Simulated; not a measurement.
# AlP (F-43m): thermal expansion under pressure

How does compression alter the response of AlP to heat?

Program: an electronic-structure code. Level of theory: DFT RPBE, scalar-relativistic, plane waves, PAW. Results are calculated unless marked as measured.

The database entry behind the starting cell differs from later determinations by our own check (0.1 to 0.3 % short, probably kX units), so it need not match the best structure at ambient conditions.

## (1) The starting structure

Symmetry: F-43m, No. 216, cubic system. Conventional cell: a = 5.451 Å, b = 5.451 Å, c = 5.451 Å, α = 90.00°, β = 90.00°, γ = 90.00°. Nearest to Al lie 4 P at 2.36 Å. Nearest to P lie 4 Al at 2.36 Å. Farther neighbours are not listed.

## (2) A first coarse run

Before spending time, one coarse run tells the gap and the pressure of the starting cell.

input.yaml reads:

```yaml
crystal:
  lattice:
    - [0.0, 2.7255, 2.7255]
    - [2.7255, 0.0, 2.7255]
    - [2.7255, 2.7255, 0.0]
  atoms:
    - { symbol: Al, position: [0.0, 0.0, 0.0] }
    - { symbol: P, position: [0.25, 0.25, 0.25] }
kpoints:
  mp_grid: { grid: [6, 6, 6] }
hamiltonian:
  xc: rpbe
scf:
  occupations: { method: gaussian, width: 0.1 }
output:
  forces: true
  stress: true
  eigenvalues: true
```

Launch:

```console
$ dft run input.yaml --threads 4 --pin off --max-ram 8192MiB --backend cpu --events-out ev --progress --plain --runs-dir out
```

Numbers of over 12 decimals in the logs are rounded to 6 here.

Output:

```text
Engine: dft, aarch64-unknown-linux-gnu
Pseudopotentials: kind: paw
Pseudopotential: Al, paw, valence charge 3, recommended cutoff 420 eV (normal), Al.paw
Pseudopotential: P, paw, valence charge 5, recommended cutoff 420 eV (normal), P.paw
Functional definition: RPBE
  parameter kappa = 0.804
  parameter beta = 0.066725
  exchange = rpbe_x(kappa = kappa, mu = beta*pi^2/3)
  correlation = pbe_c(beta = beta)
Crystal: 2 atoms, lattice volume = 40.492 Å³
Basis set: ecut = 420 eV, 749 PW (Γ), exchange–correlation on 54×54×54 points (8 copies of the dense FFT grid, shifted against one another)
Bands: 8, of which v1, the nominal top of the filled ones, is band 4 counted from 1 (3 counted from 0)
Symmetry: 24 space group operations
Space group: F-43m (ITA 216), of the structure as read, at distance tolerance 3.4e-5 Å
k-points: 16 of 216 (time reversal used)
Non-local potential: Al, projectors of the file, l = 0: 2, l = 1: 2, l = 2: 1
Non-local potential: P, projectors of the file, l = 0: 2, l = 1: 2, l = 2: 2
PAW form: soft (Blöchl's): semilocal exchange-correlation on the pseudo side does not see the compensation charge
PAW frozen core: Al, regenerated for the run's functional, and the local potential with it (the file was generated under x = pbe(κ = 0.804, μ = 0.219515), c = pbe(β = 0.066725))
PAW frozen core: P, regenerated for the run's functional, and the local potential with it (the file was generated under x = pbe(κ = 0.804, μ = 0.219515), c = pbe(β = 0.066725))
PAW one-centre angular grid: Al, 110 points (default); XC on 64 Gauss nodes
PAW one-centre angular grid: P, 110 points (default); XC on 64 Gauss nodes
Initial density: superposition of atomic densities (neutral atoms: chi_scale 0, normalization atom), corrected by the library's trained network
Initial wavefunctions: pseudopotential atomic-orbital guess
Functional: x = rpbe, c = pbe(β = 0.066725)
SCF iter   1: F=—  HF=-1300.616413 eV  |F-HF|=—  |Δ(HF+E_count)|=         —  Δρ=1.70e-3  dr2=8.60e-4  ethr=1.77e-3  ⟨swp⟩=5.9  Hψ=1143  notcnv=0
preconditioner: auto → none  [insulator: Δε(μ)=1.636 eV  Ē_g=10.046 eV  σ=0.100 eV  W_gap=1.00  n_scr=8 (ndim 8)  ℏωp=16.5 eV  f_vac=0.000  D(μ)=0.00/eV (n_scr^D=0)  ε∞_Penn≈3.7]
SCF iter   2: F=—  HF=-1300.616418 eV  |F-HF|=—  |Δ(HF+E_count)|=   5.52e-6  Δρ=7.53e-4  dr2=1.31e-4  ethr=1.08e-5  ⟨swp⟩=2.1  Hψ=315  notcnv=0
SCF iter   3: F=—  HF=-1300.616456 eV  |F-HF|=—  |Δ(HF+E_count)|=   3.78e-5  Δρ=1.14e-4  dr2=4.57e-6  ethr=1.64e-6  ⟨swp⟩=2.6  Hψ=199  notcnv=0
SCF iter   4: F=—  HF=-1300.616459 eV  |F-HF|=—  |Δ(HF+E_count)|=   2.73e-6  Δρ=4.35e-5  dr2=1.16e-6  ethr=5.71e-8  ⟨swp⟩=2.0  Hψ=192  notcnv=0
iter 5 did not close the SCF: its close was put off for the readings that it lacked (scf_convergence_deferred on its scf_iter line)
SCF iter   5: F=-1300.616459 eV  HF=-1300.616458 eV  |F-HF|=5.99e-8  |Δ(HF+E_count)|=   2.54e-7  Δρ=8.58e-6  dr2=2.86e-8  ethr=1.45e-8  ⟨swp⟩=2.7  Hψ=190  notcnv=0
SCF iter   6: F=-1300.616459 eV  HF=-1300.616459 eV  |F-HF|=1.58e-10  |Δ(HF+E_count)|=   7.42e-8  Δρ=1.57e-6  dr2=8.55e-10  ethr=3.57e-10  ⟨swp⟩=4.1  Hψ=812  notcnv=0
SCF 1 converged in 6 iterations: F = -1300.616459 eV  dr2 = 8.55e-10
  greatest PAW one-centre occupation: 0.780 electrons in one spin orbital (limit 2), on the P atom at site 1 (counted from 0), in its partial waves of l = 0
SCF converged after 6 iterations
Free energy (F): -1300.616459 eV
Harris-Foulkes:  -1300.616459 eV  (|F-HF|=1.58e-10)
Internal energy: -1300.616459 eV  (E = F + TS)
E sigma→0 (E₀):  -1300.616459 eV
Fermi energy:    6.002786 eV
--- Per-component energies (eV) ---
  E_band       = 5.946661
  E_kinetic    = 94.206439
  E_local      = -81.108814  (includes V_loc(G=0)·N_el)
  E_nonlocal   = 43.715967
  E_hartree    = 25.021587
  E_xc         = -101.948217
  E_vxc        = -90.155464  (∫ρ·V_xc dr)
  E_paw        = -1042.781697  (= ΣΔE_a)
  E_vpaw       = -10.754532  (= ΣTr[D̂ρ^β])
  E_aug_tail   = 0.000002  (compensation charges beyond the density's cutoff)
  E_ewald      = -237.673915
  E_core_change = -0.047811  (= ΣΔE_core)
  E_smearing   = -0.000000  (= −TS)
  E_closure    = -0.000000  (closes the sum)
  Σ components = -1300.616459   (vs F -1300.616459, Δ=0.00e0)
--- Forces (eV/Å), atoms counted from 1 ---
  atom   1  Al     0.00000000    -0.00000000    -0.00000000
  atom   2  P     -0.00000000     0.00000000    -0.00000000
  max |Σ_I F_I| component: 4.16e-17 eV/Å
--- Stress (GPa, compression-positive) ---
        4.474314       0.000000      -0.000000
       -0.000000       4.474314       0.000000
       -0.000000       0.000000       4.474314
  P = ⅓ Tr σ = 4.4743 GPa (44.743 kbar)
--- Band table (eV; the first three rows and the last of 16) ---
  k-point 0: bands = ["-6.3301", "5.1777", "5.1777", "5.1777", "8.6658", "9.7846", "9.7846", "9.7846"]
  k-point 1: bands = ["-6.0262", "3.3270", "4.9358", "4.9358", "8.9260", "10.2185", "10.2185", "10.9568"]
  k-point 2: bands = ["-5.2349", "0.8608", "4.5645", "4.5645", "8.3512", "10.2624", "10.2624", "13.2519"]
  k-point 15: bands = ["-3.9446", "0.1590", "2.2768", "2.5203", "8.5581", "9.5663", "12.9080", "13.2549"]
```

Wall time 0.32 s (4 threads of Arm Neoverse V2, shared host); peak memory 0.27 GiB; 0.84 s of CPU time.

The column dr2 measures how far the density is from self-consistency, as an energy; F and HF (Harris–Foulkes) agree once it is small.

Numbers from this step:

```
pressure          : 4.474 GPa
gap on the k-mesh : 1.650 eV
volume per atom   : 20.25 Å³
```

The start is under 4.5 GPa at this level and looks like an insulator or semiconductor on this mesh.

## (3) Relaxation

The vibrations must be taken about the equilibrium of this functional, not about the starting cell, so the structure is relaxed.

input.yaml, the sections that differ from step 2:

```yaml
kpoints:
  mp_grid: { grid: [8, 8, 8] }
scf:
  occupations: { method: gaussian, width: 0.02 }
relax:
  adjacent_minimum: "off"
  f_tol: 0.005
  max_steps: 80
  cell: { stress_tol: 0.05 }
# crystal, hamiltonian, output: as in step 2
```

Output:

```text
[...]
Crystal: 2 atoms, lattice volume = 40.492 Å³
Basis set: ecut = 420 eV, 749 PW (Γ), exchange–correlation on 54×54×54 points (8 copies of the dense FFT grid, shifted against one another)
Bands: 8, of which v1, the nominal top of the filled ones, is band 4 counted from 1 (3 counted from 0)
Symmetry: 24 space group operations
[...]
k-points: 29 of 512 (time reversal used)
[...]
SCF iter   1: F=—  HF=-1300.623697 eV  |F-HF|=—  |Δ(HF+E_count)|=         —  Δρ=1.72e-3  dr2=9.55e-4  ethr=1.77e-3  ⟨swp⟩=6.5  Hψ=2249  notcnv=0
[...]
SCF iter   6: F=-1300.623598 eV  HF=-1300.623598 eV  |F-HF|=1.12e-9  |Δ(HF+E_count)|=   2.67e-8  Δρ=1.72e-6  dr2=1.53e-9  ethr=2.02e-10  ⟨swp⟩=4.0  Hψ=1364  notcnv=0
SCF 1 converged in 6 iterations: F = -1300.623598 eV  dr2 = 1.53e-9
[...]
relax step   1: F+E_penalty+E_count = -1300.62359789 eV  Δ(F+E_penalty+E_count) = +0.000e0 eV  max|allowed force component| = 1.665e-16 eV/Å  Δτ_max = 0.0000 Å  P = +4.436 GPa  Ω = 40.492 Å³  (6 SCF iters, dr2 threshold 1.00e-7 eV, accepted)
Crystal: 2 atoms, lattice volume = 42.010 Å³
Basis set: ecut = 420 eV, 869 PW (Γ), exchange–correlation on 54×54×54 points (8 copies of the dense FFT grid, shifted against one another)
[...]
iter 1 solved again at ethr=2.88e-5 eV; its pass at ethr=3.10e-3 eV (dr2=2.30e-3 eV) is discarded
[...]
SCF iter   5: F=-1300.649072 eV  HF=-1300.649072 eV  |F-HF|=2.53e-8  |Δ(HF+E_count)|=   1.82e-6  Δρ=4.50e-6  dr2=7.38e-9  ethr=2.50e-9  ⟨swp⟩=7.3  Hψ=1414  notcnv=0
SCF 2 converged in 5 iterations: F = -1300.649072 eV  dr2 = 7.38e-9
[...]
relax step   2: F+E_penalty+E_count = -1300.64907158 eV  Δ(F+E_penalty+E_count) = -2.547e-2 eV  max|allowed force component| = 5.435e-17 eV/Å  Δτ_max = 0.0000 Å  P = +1.104 GPa  Ω = 42.010 Å³  energy of the carried Pulay correction = -2.847e-4 eV  (5 SCF iters, dr2 threshold 2.00e-7 eV, accepted)
Crystal: 2 atoms, lattice volume = 42.538 Å³
[...]
SCF iter   4: F=-1300.650909 eV  HF=-1300.650908 eV  |F-HF|=1.61e-7  |Δ(HF+E_count)|=   1.53e-6  Δρ=1.51e-5  dr2=7.30e-8  ethr=2.50e-9  ⟨swp⟩=5.1  Hψ=1483  notcnv=0
SCF 3 converged in 4 iterations: F = -1300.650909 eV  dr2 = 7.30e-8
[...]
relax step   3: F+E_penalty+E_count = -1300.65090866 eV  Δ(F+E_penalty+E_count) = -1.837e-3 eV  max|allowed force component| = 6.014e-17 eV/Å  Δτ_max = 0.0000 Å  P = +0.079 GPa  Ω = 42.538 Å³  energy of the carried Pulay correction = -3.813e-4 eV  (4 SCF iters, dr2 threshold 2.00e-7 eV, accepted)
[...]
relax step   4: F+E_penalty+E_count = -1300.65091194 eV  Δ(F+E_penalty+E_count) = -3.277e-6 eV  max|allowed force component| = 2.891e-17 eV/Å  Δτ_max = 0.0000 Å  P = +0.003 GPa  Ω = 42.579 Å³  energy of the carried Pulay correction = -3.888e-4 eV  (4 SCF iters, dr2 threshold 1.58e-8 eV, accepted)
[...]
SCF iter   4: F=-1300.651417 eV  HF=-1300.651417 eV  |F-HF|=2.65e-10  |Δ(HF+E_count)|=   8.69e-8  Δρ=3.98e-7  dr2=1.34e-11  ethr=1.00e-12  ⟨swp⟩=6.4  Hψ=1446  notcnv=0
SCF 5 converged in 4 iterations: F = -1300.651417 eV  dr2 = 1.34e-11
relax step   5: F+E_penalty+E_count = -1300.65141700 eV  Δ(F+E_penalty+E_count) = -5.051e-4 eV  max|allowed force component| = 4.279e-17 eV/Å  Δτ_max = 0.0000 Å  P = +0.023 GPa  Ω = 42.579 Å³  stress off target by 2.32e-2 GPa  SCF on the basis re-selected at this cell (its energy is not comparable with the rows above)  (4 SCF iters)
basis re-selected at this cell: Δ(F+E_penalty+E_count) = -5.051e-4 eV, ΔP = +0.021 GPa vs the last step (what re-selecting the basis moved, of the pressure what is left beyond the Pulay correction that the steps carried, after the strain that the cell walked since its last selection, with what the two solves' SCF thresholds leave and, on support functions, any second-order correction that the steps lacked; it is no m [...]
SCF converged after 4 iterations
Free energy (F): -1300.651417 eV
[...]
Internal energy: -1300.651417 eV  (E = F + TS)
E sigma→0 (E₀):  -1300.651417 eV
Fermi energy:    5.576106 eV
[...]
--- Stress (GPa, compression-positive) ---
        0.023195      -0.000000      -0.000000
       -0.000000       0.023195       0.000000
       -0.000000       0.000000       0.023195
  P = ⅓ Tr σ = 0.0232 GPa (0.232 kbar)
--- Band table (eV; the first three rows and the last of 29) ---
[...]
--- Relaxed structure (4 steps of the walk, 4 accepted, 1 SCFs on fresh bases) ---
  F+E_penalty+E_count = -1300.65141700 eV   max|allowed force component| = 4.279e-17 eV/Å   (the final SCF, on the basis selected at the relaxed cell)
  cell:  # Å, volume = 42.5790 Å³
    - [0, 2.771545, 2.771545]
    - [2.771545, 0, 2.771545]
    - [2.771545, 2.771545, 0]
  atoms:
    - { symbol: Al, position: [0, 0, 0] }
    - { symbol: P, position: [0.25, 0.25, 0.25] }
```

The job ended after 1.9 s (4 threads; peak memory 0.31 GiB; 6.3 s of CPU time).

The steps of the relaxation:

```
step  energy less that of the first step (eV)  largest force component (eV/Å)  pressure (GPa)  volume (Å³)
   1                                   0.0000                          0.0000            4.44        40.49
   2                                  -0.0255                          0.0000            1.10        42.01
   3                                  -0.0273                          0.0000            0.08        42.54
   4                                  -0.0273                          0.0000            0.00        42.58
  5*                                  -0.0278                          0.0000            0.02        42.58
```

Relaxation steps marked * repeat the geometry before them on a plane-wave basis chosen anew for their cell, so energy and pressure can jump there.

The run keeps the 24 symmetry operations that it works with, so distortions that break them were not tested.

```
conventional cell, symmetrised  before  after  change
                         a (Å)   5.451  5.543  +1.7 %
                         b (Å)   5.451  5.543  +1.7 %
                         c (Å)   5.451  5.543  +1.7 %
              volume (Å³/atom)   20.25  21.29  +5.2 %
```

Final coordinates:

```xyz
2
Lattice="0.0000 2.7715 2.7715 2.7715 0.0000 2.7715 2.7715 2.7715 0.0000" Properties=species:S:1:pos:R:3 pbc="T T T"
Al    0.0000    0.0000    0.0000
P     1.3858    1.3858    1.3858
```

This step gave:

```yaml
pressure: 0.02319 GPa
gap_on_the_k_mesh: 1.755 eV
volume_per_atom: 21.29 Å³
```

The relaxation ends with a pressure of 0.02 GPa.

## (4) Tight relaxation

The thresholds are tightened for a last relaxation ahead of the phonons, and where mesh or smearing change with them the cell follows.

input.yaml, the sections that differ from step 3:

```yaml
crystal:
  lattice:
    - [0.0, 2.7715452592, 2.7715452592]
    - [2.7715452592, 0.0, 2.7715452592]
    - [2.7715452592, 2.7715452592, 0.0]
  atoms:
    - { symbol: Al, position: [0.0, 0.0, 0.0] }
    - { symbol: P, position: [0.25, 0.25, 0.25] }
scf:
  occupations: { method: fixed }
relax:
  adjacent_minimum: "off"
  f_tol: 0.001
  max_steps: 60
  cell: { stress_tol: 0.01 }
# kpoints, hamiltonian, output: as in step 3
```

Output:

```text
[...]
Crystal: 2 atoms, lattice volume = 42.579 Å³
Basis set: ecut = 420 eV, 869 PW (Γ), exchange–correlation on 54×54×54 points (8 copies of the dense FFT grid, shifted against one another)
Bands: 8, of which v1, the nominal top of the filled ones, is band 4 counted from 1 (3 counted from 0)
Symmetry: 24 space group operations
[...]
k-points: 29 of 512 (time reversal used)
[...]
-0.000000       0.000000       0.005367
  P = ⅓ Tr σ = 0.0054 GPa (0.054 kbar)
--- Band table (eV; the first three rows and the last of 29) ---
[...]
--- Relaxed structure (2 steps of the walk, 2 accepted, 1 SCFs on fresh bases) ---
[...]
cell:  # Å, volume = 42.5887 Å³
    - [0, 2.771754, 2.771754]
    - [2.771754, 0, 2.771754]
    - [2.771754, 2.771754, 0]
  atoms:
    - { symbol: Al, position: [0, 0, 0] }
    - { symbol: P, position: [0.25, 0.25, 0.25] }
[key lines of the parts left out:]
SCF converged after 6 iterations
Free energy (F): -1300.651423 eV
Fermi energy:    4.696771 eV
```

It took 1.2 s on 4 threads; peak memory 0.3 GiB; 3.9 s of CPU time.

Little changed from the start: no atom moved by 0.005 Å and no cell edge by 0.1 %.

This step gave:

- pressure: 0.005367 GPa

The residual pressure is 0.0054 GPa, small enough for phonons.

(Continued in part 2 of 4.)

[Logs are printed without paths, hosts, clocks, repeated set-up lines and the standing remarks that a program may print on its own settings, such as how far it seeks lower states.]

[Hosts, paths, dates, database ids (printed as entryN), source tags and the programs' standing remarks are cut or masked in the printed files.]

[A step with changed settings may run another functional than the one named; its input shows which.]
